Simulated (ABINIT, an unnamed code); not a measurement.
# How the form of the self-energy moves the gap of AlP (F-43m), part 2 of 2

How much does the gap of AlP (F-43m) depend on the approximation to the self-energy?

ABINIT 10.8.3.22 (patched build); PBE and many-body steps on it, plane waves. Known limits of the many-body steps: not at the basis limit; coarse k mesh.

So far. Step 5 (G0W0, Engel-Farid plasmon pole): Against G0W0 in ABINIT (4×4×4 mesh, 110 bands, screening to 141.5 eV, Godby-Needs plasmon pole), the gap moves by +0.100 eV. Step 6 (G0W0, von der Linden-Horsch plasmon pole): Against G0W0 in ABINIT (4×4×4 mesh, 110 bands, screening to 141.5 eV, Godby-Needs plasmon pole), the gap moves by −0.016 eV.

The database entry behind the starting cell differs from later determinations by our own check (0.1 to 0.3 % short, probably kX units), so it need not match the best structure at ambient conditions.

### 7. One-shot COHSEX

This step: one-shot COHSEX on PBE, plane waves, norm-conserving pseudopotentials.

run.abi reads:

```
acell 3*1.0 Angstrom
rprim 
  -0.000000000000 2.725500000000 2.725500000000
  2.725500000000 -0.000000000000 2.725500000000
  2.725500000000 2.725500000000 -0.000000000000
ntypat 2
znucl 13 15
natom 2
typat 1 2
xred 
  0.000000000000 0.000000000000 0.000000000000
  0.250000000000 0.250000000000 0.250000000000
pp_dirpath "pseudos"
pseudos "Al.upf, P.upf"
ecut 18
ngkpt 4 4 4
nshiftk 1
shiftk 0 0 0
kptopt 1
chksymbreak 0
istwfk *1
occopt 1
irdwfk 1
optdriver 4
nband 110
gwcalctyp 7
ecutsigx 18
symsigma 1
nkptgw 2
kptgw 
  0.0000000000 0.0000000000 0.0000000000
  0.5000000000 0.5000000000 0.0000000000
bdgw 
  2 8
  3 6
ecuteps 5.2
irdscr 1
indata_prefix "in"
outdata_prefix "out"
tmpdata_prefix "tmp"
```

The run is started by

```console
$ abinit run.abi > log
```

Numbers of over 12 decimals in the logs are rounded to 6 here.

The log of the run:

```text
.Version 10.8.3.22 of ABINIT. v10.8.2 released Aug 2026.

 Symmetries : space group F-4 3 m (#216); Bravais cF (face-center cubic)
[... echo of the input left out ...]
== DATASET  1 ==================================================================
-   mpi_nproc: 1, omp_nthreads: -1 (-1 if OMP is not activated)

--- !DatasetInfo
iteration_state: {dtset: 1, }
dimensions: {natom: 2, nkpt: 8, mband: 110, nsppol: 1, nspinor: 1, nspden: 1, mpw: 1008, }
cutoff_energies: {ecut:  18.0, pawecutdg:  -1.0, }
[...]
Band     E0 <VxcDFT>   SigX SigC(E0)      Z dSigC/dE  Sig(E)    E-E0       E
[...]
5   5.439  -8.285  -4.492  -5.360   1.000   0.000  -9.851  -1.567   3.872
        6   6.343  -9.002  -4.950  -5.597   1.000   0.000 -10.546  -1.545   4.799

== END DATASET(S) ==============================================================
================================================================================

 -outvars: echo values of variables after computation  --------
           etotal      0.0000000000E+00
            nband         110
             nkpt           8
          spgroup         216
 [... the other variables as echoed above ...]

 Calculation completed.
```

Numbers from this step:

* quasiparticle gap on the points computed: 3.202 eV
* starting gap on the mesh: 1.564 eV
* k of the valence top: 0, 0, 0
* k of the conduction bottom: 0.5, 0.5, 0
* least direct quasiparticle gap on the computed points: 4.915 eV

Against G0W0 in ABINIT (4×4×4 mesh, 110 bands, screening to 141.5 eV, Godby-Needs plasmon pole), the gap moves by +0.879 eV.

### 8. One-shot Hartree-Fock

This step: one-shot Hartree-Fock on PBE, plane waves, norm-conserving pseudopotentials.

run.abi: that of step 7 with these lines changed.

```diff
@@ -24,4 +24,4 @@
 optdriver 4
-nband 110
-gwcalctyp 7
+nband 8
+gwcalctyp 5
 ecutsigx 18
@@ -35,4 +35,4 @@
   3 6
-ecuteps 5.2
-irdscr 1
+ixc_sigma 40
+fftgw 31
 indata_prefix "in"
```

The run is started by

```console
$ abinit run.abi > log
```

The log of the run:

```text
.Version 10.8.3.22 of ABINIT. v10.8.2 released Aug 2026.

 Symmetries : space group F-4 3 m (#216); Bravais cF (face-center cubic)
[... echo of the input left out ...]
== DATASET  1 ==================================================================
-   mpi_nproc: 1, omp_nthreads: -1 (-1 if OMP is not activated)

--- !DatasetInfo
iteration_state: {dtset: 1, }
dimensions: {natom: 2, nkpt: 8, mband: 8, nsppol: 1, nspinor: 1, nspden: 1, mpw: 1008, }
cutoff_energies: {ecut:  18.0, pawecutdg:  -1.0, }
[...]
Band     E0 <VxcDFT>   SigX SigC(E0)      Z dSigC/dE  Sig(E)    E-E0       E
[...]
5   5.439  -8.285  -4.492   0.000   1.000   0.000  -4.492   3.793   9.232
        6   6.343  -9.002  -4.950   0.000   1.000   0.000  -4.950   4.052  10.396

== END DATASET(S) ==============================================================
================================================================================

 -outvars: echo values of variables after computation  --------
           etotal      0.0000000000E+00
            nband           8
             nkpt           8
          spgroup         216
 [... the other variables as echoed above ...]

 Calculation completed.
```

This step gave:

```
quasiparticle gap on the points computed              : 7.634 eV
starting gap on the mesh                              : 1.564 eV
k of the valence top                                  : 0, 0, 0
k of the conduction bottom                            : 0.5, 0.5, 0
least direct quasiparticle gap on the computed points : 10.20 eV
```

Against G0W0 in ABINIT (4×4×4 mesh, 110 bands, screening to 141.5 eV, Godby-Needs plasmon pole), the gap moves by +5.311 eV.

### 9. Screening, 4×4×4 mesh, 110 bands, screening to 141.5 eV

This step: RPA screening on PBE, plane waves, norm-conserving pseudopotentials.

run.abi: that of step 8 with these lines changed.

```diff
@@ -23,16 +23,14 @@
 irdwfk 1
-optdriver 4
-nband 8
-gwcalctyp 5
-ecutsigx 18
-symsigma 1
-nkptgw 2
-kptgw 
-  0.0000000000 0.0000000000 0.0000000000
-  0.5000000000 0.5000000000 0.0000000000
-bdgw 
-  2 8
-  3 6
-ixc_sigma 40
-fftgw 31
+optdriver 3
+nband 110
+ecuteps 5.2
+inclvkb 2
+awtr 1
+symchi 1
+gwcalctyp 2
+nfreqre 16
+freqremax 40 eV
+nfreqim 8
+spmeth 1
+nomegasf 120
 indata_prefix "in"
```

The run is started by

```console
$ abinit run.abi > log
```

The log of the run:

```text
.Version 10.8.3.22 of ABINIT. v10.8.2 released Aug 2026.

 Symmetries : space group F-4 3 m (#216); Bravais cF (face-center cubic)
[... echo of the input left out ...]
== DATASET  1 ==================================================================
-   mpi_nproc: 1, omp_nthreads: -1 (-1 if OMP is not activated)

--- !DatasetInfo
iteration_state: {dtset: 1, }
dimensions: {natom: 2, nkpt: 8, mband: 110, nsppol: 1, nspinor: 1, nspden: 1, mpw: 1008, }
cutoff_energies: {ecut:  18.0, pawecutdg:  -1.0, }
electrons: {nelect:   8.00000000E+00, charge:   0.00000000E+00, occopt:   1.00000000E+00, tsmear:   1.00000000E-02, }

 SCREENING: Calculation of the susceptibility and dielectric matrices

 Based on a program developped by R.W. Godby, V. Olevano, G. Onida, and L. Reining.
 Incorporated in ABINIT by V. Olevano, G.-M. Rignanese, and M. Torrent.
.Using double precision arithmetic ; gwpc =  8

[... cell and pseudopotentials left out ...]
--------------------------------------------------------------------------------

 ==== K-mesh for the wavefunctions ====
 Number of points in the irreducible wedge :     8
[... list of points left out ...]
 Together with 24 symmetry operations and time-reversal symmetry
 yields    64 points in the full Brillouin Zone.

 ==== Q-mesh for the screening function ====
 Number of points in the irreducible wedge :     8
[... list of points left out ...]
 Together with 24 symmetry operations and time-reversal symmetry
 yields    64 points in the full Brillouin Zone.

 setmesh: FFT mesh size selected  =    24x   24x   24
          total number of points  =        13824

 vcoul_init : cutoff-mode = AUXILIARY_FUNCTION
 q-points for optical limit:   1
     1)      0.000010    0.000020    0.000030

- screening: taking advantage of time-reversal symmetry
- Maximum band index for partially occupied states nbvw = 4
- Remaining bands to be divided among processors   nbcw = 106
- Number of bands treated by each node ~106

 Number of electrons calculated from density =    8.0000; Expected =    8.0000
 average of density, n =  0.029277
 r_s =    2.0128
 omega_plasma =   16.5051 [eV]

 calculating chi0 at frequencies [eV] :
  1    0.000000E+00    0.000000E+00
  2    2.666667E+00    0.000000E+00
  3    5.333333E+00    0.000000E+00
[...]
23    0.000000E+00    4.203560E+01
 24    0.000000E+00    5.918659E+01

--------------------------------------------------------------------------------
  q-point number  1        q = ( 0.000000, 0.000000, 0.000000) [r.l.u.]
--------------------------------------------------------------------------------
[... chi0 elements left out ...]
  [... further frequencies ...]

 No. of calculated frequencies >  15, stop printing
 For q-point:  0.000010 0.000020 0.000030
  dielectric constant =  10.8340
  dielectric constant without local fields =  12.3502

  Average fulfillment of the sum rule on Im[epsilon] for q-point    1 :     89.25  [%]
[... wings left out ...]
  q-point number  2        q = ( 0.250000, 0.000000, 0.000000) [r.l.u.]
--------------------------------------------------------------------------------
[... chi0 elements left out ...]
  [... further frequencies ...]

 No. of calculated frequencies >  15, stop printing
  Average fulfillment of the sum rule on Im[epsilon] for q-point    2 :     91.84  [%]

 [... 6 further q-points ...]
```

Numbers from this step:

- ε∞ with local fields, on this mesh, along the program's q direction: 10.83
- the same without local fields: 12.35
- plasma frequency: 16.51 eV
- plane waves in the screening matrix: 169

### 10. G0W0, contour deformation

This step: G0W0 on PBE, plane waves, norm-conserving pseudopotentials.

run.abi: that of step 9 with these lines changed.

```diff
@@ -23,14 +23,16 @@
 irdwfk 1
-optdriver 3
+optdriver 4
 nband 110
+gwcalctyp 2
+ecutsigx 18
+symsigma 1
+nkptgw 2
+kptgw 
+  0.0000000000 0.0000000000 0.0000000000
+  0.5000000000 0.5000000000 0.0000000000
+bdgw 
+  2 8
+  3 6
 ecuteps 5.2
-inclvkb 2
-awtr 1
-symchi 1
-gwcalctyp 2
-nfreqre 16
-freqremax 40 eV
-nfreqim 8
-spmeth 1
-nomegasf 120
+irdscr 1
 indata_prefix "in"
```

The run is started by

```console
$ abinit run.abi > log
```

The log of the run:

```text
.Version 10.8.3.22 of ABINIT. v10.8.2 released Aug 2026.

 Symmetries : space group F-4 3 m (#216); Bravais cF (face-center cubic)
[... echo of the input left out ...]
== DATASET  1 ==================================================================
-   mpi_nproc: 1, omp_nthreads: -1 (-1 if OMP is not activated)

--- !DatasetInfo
iteration_state: {dtset: 1, }
dimensions: {natom: 2, nkpt: 8, mband: 110, nsppol: 1, nspinor: 1, nspden: 1, mpw: 1008, }
cutoff_energies: {ecut:  18.0, pawecutdg:  -1.0, }
[...]
Band     E0 <VxcDFT>   SigX SigC(E0)      Z dSigC/dE  Sig(E)    E-E0       E
[...]
6   6.343  -9.002  -4.950  -3.808   0.781  -0.280  -8.811   0.191   6.534
        6   0.000   0.000   0.000  -0.000   0.000   0.000  -0.000  -0.000  -0.000

== END DATASET(S) ==============================================================
================================================================================

 -outvars: echo values of variables after computation  --------
           etotal      0.0000000000E+00
            nband         110
             nkpt           8
          spgroup         216
 [... the other variables as echoed above ...]

 Calculation completed.
```

Numbers from this step:

```yaml
g0w0_gap_on_the_points_computed: 2.352 eV
starting_gap_on_the_mesh: 1.564 eV
k_of_the_valence_top: 0, 0, 0
k_of_the_conduction_bottom: 0.5, 0.5, 0
least_direct_g0w0_gap_on_the_computed_points: 4.245 eV
```

Against G0W0 in ABINIT (4×4×4 mesh, 110 bands, screening to 141.5 eV, Godby-Needs plasmon pole), the gap moves by +0.029 eV.

### 11. The runs together

```tsv
run	mesh	bands	screening cutoff (eV)	DFT gap (eV)	gap on the mesh (eV)	direct (eV)	ε∞ used
G0W0, Godby-Needs plasmon pole	4×4×4	110	141.5	1.564	2.323	4.222	10.69
G0W0, Engel-Farid plasmon pole	4×4×4	110	141.5	1.564	2.423	4.280	10.69
G0W0, von der Linden-Horsch plasmon pole	4×4×4	110	141.5	1.564	2.307	4.250	10.69
one-shot COHSEX	4×4×4	110	141.5	1.564	3.202	4.915	10.69
one-shot Hartree-Fock	4×4×4	-	-	1.564	7.634	10.204	-
G0W0, contour deformation	4×4×4	110	141.5	1.564	2.352	4.245	10.83
```

### 12. Outcome

| Property | Result |
| --- | --- |
| G0W0, Godby-Needs plasmon pole | 2.323 eV |
| G0W0, Engel-Farid plasmon pole | 2.423 eV |
| G0W0, von der Linden-Horsch plasmon pole | 2.307 eV |
| one-shot COHSEX | 3.202 eV |
| one-shot Hartree-Fock | 7.634 eV |
| G0W0, contour deformation | 2.352 eV |
| known limits | not at the basis limit; coarse k mesh |

In words: G0W0, Engel-Farid plasmon pole: +0.100 eV against G0W0, Godby-Needs plasmon pole. G0W0, von der Linden-Horsch plasmon pole: −0.016 eV against G0W0, Godby-Needs plasmon pole. One-shot COHSEX: +0.879 eV against G0W0, Godby-Needs plasmon pole. One-shot Hartree-Fock: +5.311 eV against G0W0, Godby-Needs plasmon pole. G0W0, contour deformation: +0.029 eV against G0W0, Godby-Needs plasmon pole. Bare exchange alone opens the gap to 7.63 eV; against G0W0, correlation takes back 5.31 eV. Static COHSEX lies above G0W0: it lacks the factor Z and overstates the Coulomb hole of the filled states. Bands and cutoff are finite, so the gap is not at the basis limit. The miss can reach some tenths of an eV and take either sign; the mesh is an error of its own. In the G0W0 runs levels were corrected at 2 k points alone, so a gap called «on the mesh» is the least over those, and an edge elsewhere would be missed. The 4×4×4 mesh is coarse for this cell, which bears on the long-range parts of exchange and screening.

[Paths, hosts, dates, memory and timing lines, banners, echoed tables and standing remarks are left out of the program output.]

[Logs are printed without paths, hosts, clocks, repeated set-up lines and the standing remarks that a program may print on its own settings, such as how far it seeks lower states.]

[Runs of the session that timed out or met a known fault of the program may be left out.]

[Hosts, paths, dates, database ids (printed as entryN), source tags and the programs' standing remarks are cut or masked in the printed files.]

[G0W0 gaps are taken among the corrected bands and points alone; a level outside them can change the order at an edge.]

[Where the unnamed code stands beside ABINIT at settings called matched, ABINIT's density can come from a denser mesh and the files from another edition; pairs whose starting gaps differed by over 0.03 eV were left out, so agreement reads better than it is.]
